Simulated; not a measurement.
## What NbAgO3 (Pm-3m) distorts into

Aim: this structure of NbAgO3 (Pm-3m) is to be tested for unstable modes, and one is followed downhill.

Main program and level: unnamed code; DFT PBEsol, scalar-relativistic, plane waves, PAW; PAW set soft_1.

This is a report of a sequence of runs, with most program output left out.

**1. Starting point**

The structure is cubic, space group Pm-3m (No. 221). The conventional cell has a = 3.950 Å, b = 3.950 Å, c = 3.950 Å, α = 90.00°, β = 90.00°, γ = 90.00°. Nearest to Nb lie 6 O at 1.98 Å. Nearest to Ag lie 12 O at 2.79 Å. Nearest to O lie 2 Nb at 1.98 Å. Farther neighbours and most contacts between anions are not listed.

**2. Phonons on a q mesh**

The cell comes from relaxations at this level that are not shown. Stability and thermal properties need the whole zone. Linear response on a 4×4×4 q mesh gives force constants as far as a supercell of that size would, and the tensors from the zone-centre run are typed in so that the long-range dipole term is interpolated apart.

input.yaml

```yaml
crystal:
  lattice:
    - [3.9502618676, 0.0, 0.0]
    - [0.0, 3.9502618676, 0.0]
    - [0.0, 0.0, 3.9502618676]
  atoms:
    - { symbol: Nb, position: [0.0, 0.0, 0.0] }
    - { symbol: Ag, position: [0.5, 0.5, 0.5] }
    - { symbol: O, position: [0.5, 0.0, 0.0] }
    - { symbol: O, position: [0.0, 0.5, 0.0] }
    - { symbol: O, position: [0.0, 0.0, 0.5] }
kpoints:
  mp_grid: { grid: [8, 8, 8] }
hamiltonian:
  xc: pbesol
  pseudopotentials: { kind: paw, paw: { folder: soft_1 }, xc_functional: pbe }
scf:
  occupations: { method: fixed }
output:
  eigenvalues: true
phonons:
  method: dfpt
  qmesh: [4, 4, 4]
  temperatures: { t_max: 1000, t_step: 50 }
  qpath:
    path:
      - [[0.0, 0.0, 0.0], [0.0, 0.5, 0.0], [0.5, 0.5, 0.0], [0.0, 0.0, 0.0], [0.5, 0.5, 0.5], [0.0, 0.5, 0.0]]
      - [[0.5, 0.5, 0.5], [0.5, 0.5, 0.0]]
    npoints: 10
  non_analytic_term:
    high_frequency_dielectric_tensor: [[7.9058, 0.0, 0.0], [0.0, 7.9058, 0.0], [0.0, 0.0, 7.9058]]
    born_effective_charges:
      - { species: Nb, tensor: [[9.7984, 0.0, 0.0], [0.0, 9.7984, 0.0], [0.0, 0.0, 9.7984]] }
      - { species: Ag, tensor: [[1.5883, 0.0, 0.0], [0.0, 1.5883, 0.0], [0.0, 0.0, 1.5883]] }
      - { species: O, tensor: [[-7.6545, 0.0, 0.0], [0.0, -1.8661, 0.0], [0.0, 0.0, -1.8661]] }
      - { species: O, tensor: [[-1.8661, 0.0, 0.0], [0.0, -7.6545, 0.0], [0.0, 0.0, -1.8661]] }
      - { species: O, tensor: [[-1.8661, 0.0, 0.0], [0.0, -1.8661, 0.0], [0.0, 0.0, -7.6545]] }
    source: "zone-centre run at this cell"
```

Command:

```
$ dft run input.yaml --threads 4 --pin off --max-ram 10240MiB --backend cpu --events-out ev --progress --plain --runs-dir out
```

Elapsed: 12 min, on 4 threads of Arm Neoverse V2, shared host; peak memory 2.3 GiB; 47 min of CPU time.

This step gave:

| Property | Result |
| --- | --- |
| gap on the k-mesh | 1.403 eV |
| volume per atom | 12.33 Å³ |
| sum-rule residual before enforcement | 3.40e-4 eV/Å² |
| lowest frequency on the path | -179.2 cm⁻¹ |
| point group | m-3m |
| highest frequency on the path or at a solved wavevector | 923.8 cm⁻¹ |
| highest optical mode at the zone centre (no LO-TO term) | 499 cm⁻¹ |
| lowest optical zone-centre mode | -179.2 cm⁻¹ |
| lowest mode on the q mesh (acoustic modes at Γ apart) | -179.2 cm⁻¹ |

Frequencies (cm⁻¹) solved at each irreducible wavevector; negative means imaginary. Frequencies by wavevector, by row:

```
q in reciprocal lattice units  star  mode 1  mode 2  mode 3  mode 4  mode 13  mode 14  mode 15
                        0 0 0     1  -179.2  -179.2  -179.2       0      499      499      499
                     0 0 0.25     6  -138.8  -138.8    34.1    34.1      492      492    811.2
                     0 0 -0.5     3  -122.5  -122.5    41.5    41.5    482.2    482.2    825.6
                  0 0.25 0.25    12   -95.8   -35.5    34.9      43    483.9    533.9      842
                  0 0.25 -0.5    12   -88.7   -76.8    41.6    42.3    472.6    534.5    859.5
                  0 -0.5 -0.5     3  -162.3   -85.6    40.8    40.8    459.3    538.8    884.3
               0.25 0.25 0.25     8   -46.4    33.7    33.7      42    519.9    519.9    869.2
               0.25 0.25 -0.5    12   -92.8    21.3    40.3      42    506.1      524    886.5
               0.25 -0.5 -0.5     6  -159.1   -35.8   -35.8    44.7    497.4    516.7    906.5
               -0.5 -0.5 -0.5     1  -155.9  -155.9  -155.9    48.5    492.6    492.6    923.8
```

Interpolated from a 4×4×4 q mesh, with the LO-TO term (at Γ the limit along the path; where Γ stands inside the path, tables give the limit on arrival). Phonon branches along the path, in cm⁻¹:

```
    point  branch 1  branch 2  branch 3  branch 4  branch 12  branch 13  branch 14  branch 15
        Γ      -179      -179         0         0        344        499        499        787
  halfway      -139      -139        34        34        373        492        492        811
        X      -122      -122        42        42        410        482        482        826
  halfway       -89       -77        42        42        399        473        534        860
        M      -162       -86        41        41        383        459        539        884
  halfway       -96       -36        35        43        375        484        534        842
        Γ      -179      -179         0         0        344        499        499        787
  halfway       -46        34        34        42        373        520        520        869
        R      -156      -156      -156        48        370        493        493        924
  halfway       -93        21        40        42        390        506        524        886
        X      -122      -122        42        42        410        482        482        826
jump to R      -156      -156      -156        48        370        493        493        924
  halfway      -159       -36       -36        45        377        497        517        906
        M      -162       -86        41        41        383        459        539        884
```

Symmetry leaves 10 wavevectors to solve. The lowest mode among them, the acoustic zeros apart, lies at Γ and is imaginary, 179.2i cm⁻¹, so the energy falls along it.

**3. The mode frozen in, largest atomic shift 0 Å**

The mode followed lies at Γ with frequency 179.2i cm⁻¹ and is 3-fold degenerate, the softest among the wavevectors solved. At small amplitude the distorted cell has space group no. 160 by a symmetry search on the positions. The undistorted cell that holds it gives the zero of energy on the same k mesh.

input.yaml, the sections that differ from step 2:

```yaml
scf:
  occupations: { method: gaussian, width: 0.02 }
output:
  forces: true
  stress: true
  eigenvalues: true
# crystal, kpoints, hamiltonian: as in step 2
# phonons: removed
```

The job ended after 1.1 s (4 threads; peak memory 0.38 GiB; 3.7 s of CPU time).

This step gave:

* pressure: -0.009276 GPa
* energy from the undistorted cell: 0 meV/atom

At this level the gap is 1.40 eV on the k-mesh of the self-consistent run, which can miss the band edges.

**4. The mode frozen in, largest atomic shift 0.14 Å**

The atoms are moved along the unstable eigenvector, the largest shift by 0.14 Å, with the cell fixed.

input.yaml, the sections that differ from step 3:

```yaml
crystal:
  lattice:
    - [3.9502618676, 0.0, 0.0]
    - [0.0, 3.9502618676, 0.0]
    - [0.0, 0.0, 3.9502618676]
  atoms:
    - { symbol: Nb, position: [0.0094239155, -0.0094239155, -0.0094239155] }
    - { symbol: Ag, position: [0.50096042, 0.49903958, 0.49903958] }
    - { symbol: O, position: [0.481844648, 0.0215223789, 0.0215223789] }
    - { symbol: O, position: [-0.0215223789, 0.518155352, 0.0215223789] }
    - { symbol: O, position: [-0.0215223789, 0.0215223789, 0.518155352] }
# kpoints, hamiltonian, scf, output: as in step 3
```

It took 3.1 s on 4 threads; peak memory 0.45 GiB.

Numbers from this step:

```
pressure                         : 2.277 GPa
gap on the k-mesh                : 1.681 eV
energy from the undistorted cell : -4.201 meV/atom
```

The energy, extrapolated to zero smearing, is -4.20 meV/atom against the undistorted cell.

The run ends at a pressure of 2.28 GPa, with forces up to 0.34 eV/Å.

**5. Energy along the mode, all amplitudes (two of the runs are shown above)**

An imaginary frequency means negative curvature, so the energy should fall and then rise again as anharmonic terms take over.

This step gave:

```
depth at the lowest point sampled  : 4.201 meV/atom
largest atomic shift at that point : 0.14 Å
```

The energy from the parent by largest atomic shift:

```
largest atomic shift (Å)  energy from the parent (meV/atom)
                  0.0000                                  0
                  0.0400                              -1.19
                  0.0800                              -3.68
                  0.1400                              -4.20
                  0.2200                               16.4
```

Displacement at unit largest shift by atom:

```
atom   x (Å)   y (Å)   z (Å)   size
 Nb1   0.266  -0.266  -0.266  0.461
 Ag2   0.027  -0.027  -0.027  0.047
  O3  -0.512   0.607   0.607  1.000
  O4  -0.607   0.512   0.607  1.000
  O5  -0.607   0.607   0.512  1.000
```

The lowest of the steps tried is at 0.14 Å, 4.20 meV/atom below the parent; the bottom of the well need not coincide with a step.

**6. Relaxation from the frozen mode**

Starting from the lowest point found, all atoms and the cell are let go, so that strain and other modes of the same symmetry can join in.

Edit input.yaml of step 4 so:

```diff
@@ -17,3 +17,3 @@
 scf:
-  occupations: { method: gaussian, width: 0.02 }
+  occupations: { method: fixed }
 output:
@@ -22 +22,6 @@
   eigenvalues: true
+relax:
+  adjacent_minimum: "off"
+  f_tol: 0.002
+  max_steps: 120
+  cell: { stress_tol: 0.03 }
```

Wall time 35 s (4 threads); peak memory 0.48 GiB; 2.3 min of CPU time.

Relaxation path:

```
step  energy less that of the first step (eV)  largest force component (eV/Å)  pressure (GPa)  volume (Å³)
   1                                   0.0000                          0.3212            2.28        61.64
   2                                  -0.0074                          0.0864           -0.24        62.25
   3                                  -0.0090                          0.0536           -0.08        62.18
   4                                  -0.0094                          0.0387           -0.03        62.15
   5                                  -0.0098                          0.0057            0.01        62.11
   6                                  -0.0098                          0.0008            0.03        62.09
   7                                  -0.0098                          0.0002            0.00        62.10
  8*                                  -0.0110                          0.0002            0.03        62.10
   9                                  -0.0110                          0.0031           -0.03        62.12
  10                                  -0.0110                          0.0002            0.00        62.11
 11*                                  -0.0110                          0.0002            0.00        62.11
```

Relaxation steps marked * repeat the geometry before them on a plane-wave basis chosen anew for their cell, so energy and pressure can jump there. Relaxation step 9 was tried and not accepted.

The run keeps the 6 symmetry operations that it works with, so distortions that break them were not tested.

```
conventional cell, symmetrised  before  after  change
                         a (Å)   5.587  5.596  +0.2 %
                         b (Å)   5.587  5.596  +0.2 %
                         c (Å)   6.842  6.870  +0.4 %
              volume (Å³/atom)   12.33  12.42  +0.8 %
```

The atoms that moved most (Å, as changes of fractional coordinates times the final cell):

```
atom      dx      dy      dz  length
 Ag2   0.024  -0.024  -0.024   0.042
 Nb1  -0.010   0.010   0.010   0.017
  O3   0.004   0.009   0.009   0.013
  O4  -0.009  -0.004   0.009   0.013
  O5  -0.009   0.009  -0.004   0.013
```

The relaxed structure:

```xyz
5
Lattice="3.9602 -0.0030 -0.0030 -0.0030 3.9602 0.0030 -0.0030 0.0030 3.9602" Properties=species:S:1:pos:R:3 pbc="T T T"
Nb    0.0273   -0.0273   -0.0273
Ag    2.0051    1.9521    1.9521
O     1.9118    0.0928    0.0928
O    -0.0958    2.0484    0.0958
O    -0.0958    0.0958    2.0484
```

Numbers from this step:

```yaml
pressure: 1.26e-5 GPa
gap_on_the_k_mesh: 1.679 eV
volume_per_atom: 12.42 Å³
```

The distorted start has space group R3m; the relaxation ends in R3m.

**7. The new phase in its own primitive cell**

The relaxed structure is symmetrised, reduced to its primitive cell and relaxed tightly, as its phonons need.

input.yaml, the sections that differ from step 6:

```yaml
crystal:
  lattice:
    - [2.7981722123, 1.61552548, 2.2899125125]
    - [-2.7981722123, 1.61552548, 2.2899125125]
    - [0.0, -3.23105096, 2.2899125125]
  atoms:
    - { symbol: Nb, position: [0.0068832997, 0.0068832997, 0.0068832997] }
    - { symbol: Ag, position: [0.5070599673, 0.5070599673, 0.5070599673] }
    - { symbol: O, position: [0.9762235509, 0.9762235509, 0.4827938569] }
    - { symbol: O, position: [0.4827938569, 0.9762235509, 0.9762235509] }
    - { symbol: O, position: [0.9762235509, 0.4827938569, 0.9762235509] }
kpoints:
  mp_grid: { grid: [9, 9, 9] }
relax:
  adjacent_minimum: "off"
  f_tol: 0.001
  max_steps: 60
  cell: { stress_tol: 0.01 }
# hamiltonian, scf, output: as in step 6
```

Run time: 9.9 s. Hardware: 4 threads; peak memory 0.5 GiB.

Little changed from the start: no atom moved by 0.005 Å and no cell edge by 0.1 %.

Numbers from this step:

```
pressure           : -5.49e-5 GPa
gap on the k-mesh  : 1.721 eV
direct gap on mesh : 2.371 eV
```

The largest force component left is 0.17 meV/Å and the pressure is 0.000 GPa, within the tolerances set. The cell now holds 12.42 Å³/atom.

**8. Modes of the new phase, k-mesh 9×9×9**

A relaxed structure may still be a saddle point, so its zone-centre modes are computed. The response to a homogeneous field gives the Born charges and the dielectric tensor, and its change with displacement the Raman tensors.

Edit input.yaml of step 7 so:

```diff
@@ -19,9 +19,7 @@
 output:
-  forces: true
-  stress: true
   eigenvalues: true
-relax:
-  adjacent_minimum: "off"
-  f_tol: 0.001
-  max_steps: 60
-  cell: { stress_tol: 0.01 }
+phonons:
+  method: dfpt
+  dielectric: true
+  rigid_motions: translations
+  raman: true
```

Wall time 9.7 min (4 threads); peak memory 2.7 GiB.

Numbers from this step:

* sum-rule residual before enforcement: 1.14e-4 eV/Å²
* miss of the charge sum rule: 0.001362 e
* estimated error of the dielectric tensor: 0.01996
* estimated error of the Born charges: 0.03049 e
* point group: 3m
* highest optical mode at the zone centre (no LO-TO term): 597.3 cm⁻¹
* lowest optical zone-centre mode: 60.47 cm⁻¹
* mean high-frequency dielectric constant: 6.832
* largest Born charge (third of the trace): 8.215 e
* mean static dielectric constant: 73.39
* top of the zone-centre spectrum with the field: 802.8 cm⁻¹

Without the LO-TO term. Patterns of degenerate modes are one choice out of their space. Modes at Γ, with each element's share of the kinetic energy:

```
mode  frequency (cm⁻¹)  symmetry  Nb %  Ag %  O %
   1               0.0  acoustic    37    43   19
   2               0.0  acoustic    37    43   19
   3               0.0  acoustic    37    43   19
   4              60.5         E    24    56   20
   5              60.5         E    24    56   20
   6              72.3        A1    29    57   14
   7             116.4        A2     0     0  100
   8             165.8         E    25     0   75
   9             165.8         E    25     0   75
  10             174.6         E    12     0   88
  11             174.6         E    12     0   88
  12             206.3        A1    30     0   70
  13             538.2         E     2     0   98
  14             538.2         E     2     0   98
  15             597.3        A1     3     0   97
```

Displacements in mode 4 (60.5 cm⁻¹), the largest set to 1:
```
Nb1  0.46 -0.70  0.00
Ag2 -0.65  1.00  0.00
O3   0.61 -0.84  0.04
O4   0.61 -0.95  0.00
O5   0.52 -0.89 -0.05
```

Displacements in mode 7 (116.4 cm⁻¹), the largest set to 1:
```
Nb1  0.00  0.00  0.00
Ag2  0.00  0.00  0.00
O3   1.00  0.00  0.00
O4  -0.50  0.87  0.00
O5  -0.50 -0.87  0.00
```

Optical modes at the zone centre, without and with the macroscopic field of the longitudinal modes; each column is sorted by frequency, so a row need not hold one and the same mode. Modes with and without the field, by row:

```
rank among optical modes  no field (cm⁻¹)  q along (1, 0, 0) (cm⁻¹)  q along (0, 0, 1) (cm⁻¹)
                       1             60.5                      60.5                      60.5
                       2             60.5                      68.9                      60.5
                       3             72.3                      72.3                      76.7
                       4            116.4                     116.4                     116.4
                       5            165.8                     165.8                     165.8
                       6            165.8                     172.3                     165.8
                       7            174.6                     174.6                     174.6
                       8            174.6                     206.3                     174.6
                       9            206.3                     351.8                     371.8
                      10            538.2                     538.2                     538.2
                      11            538.2                     597.3                     538.2
                      12            597.3                     802.8                     799.4
```

Born charge (rows field, columns displacement) (e), principal values of the symmetric part by kind of site:

```
atom  atoms with these values    low  middle   high   mean
 Nb1                        1   7.44    8.60   8.60   8.21
 Ag2                        1   1.51    1.57   1.57   1.55
  O3                        3  -6.45   -1.68  -1.63  -3.26
```

In full for O3:

```
-1.63  0.00  0.00
 0.00 -5.15  2.19
 0.00  2.05 -2.98
```

High-frequency dielectric tensor:

```
7.03 0.00 0.00
0.00 7.03 0.00
0.00 0.00 6.43
```

Static dielectric tensor (ions relaxed, fixed cell):

```
89.05  0.00  0.00
 0.00 89.05  0.00
 0.00  0.00 42.06
```

Transverse modes. Infrared lines, with heights relative to the strongest:

```
position (cm⁻¹)  label  relative intensity
             60      E                 5.3
             72     A1                 0.8
            116     A2                 0.0
            166      E                  71
            175      E                  25
            206     A1                  36
            538      E                 100
            597     A1                  40
```

Activity x (w_L - w)^4 (n + 1)/w, 532 nm, 300 K; modes without the macroscopic field alone. Lines of the Raman spectrum (strongest = 100):

```
position (cm⁻¹)  label  relative intensity
             60      E                 4.2
             72     A1                 0.8
            116     A2                 0.0
            166      E                  32
            175      E                  52
            206     A1                 100
            538      E                  19
            597     A1                  61
```

Before it was imposed, the acoustic sum rule was missed by 1.1e-4 eV/Å² and the charge sum rule by 0.0014 e. Small misses are needed for a sound result but don't prove that mesh and cutoff are converged. The lowest optical mode is real, 60.5 cm⁻¹.

**9. Outcome**

| Item | Value |
| --- | --- |
| unstable mode of the parent | q = (0, 0, 0), 179i cm⁻¹ |
| depth at the lowest point sampled | 4.20 meV/atom |
| largest atomic shift at that point | 0.14 Å |
| space group reached (within 0.01 Å) | R3m |
| energy gained over the parent (first relaxation, on the mesh of the frozen mode) | 6.41 meV/atom |
| volume per atom, phase reached | 12.4 Å³ |
| gap on the k-mesh, phase reached | 1.72 eV |
| lowest optical zone-centre mode, phase reached | 60.5 cm⁻¹ |
| highest optical mode at the zone centre (no LO-TO term), phase reached | 597 cm⁻¹ |

Along this mode the structure falls into R3m, 6.41 meV/atom below the parent. At the parent's cell the well is 4.201 meV/atom deep on the steps tried, with its lowest point at a shift of 0.14 Å. Relaxing atoms and cell changes the gain by +2.20 meV/atom against the lowest step (energies at zero smearing). The new phase has no imaginary mode at the zone centre of its cell; other wavevectors were not checked. Of the 4 patterns followed to their end from this parent, this one ends 22.5 meV/atom above the lowest, P4/mbm. Another end point lies within 1 meV/atom; how such a difference moves with mesh and cutoff was not tested. Each path keeps the symmetry of its pattern, so a lower phase may lie along a pattern not tried. The PAW files were made for PBE and serve the other functionals too.

[Logs are printed without paths, hosts, clocks, repeated set-up lines and the standing remarks that a program may print on its own settings, such as how far it seeks lower states.]

[Hosts, paths, dates, database ids (printed as entryN), source tags and the programs' standing remarks are cut or masked in the printed files.]
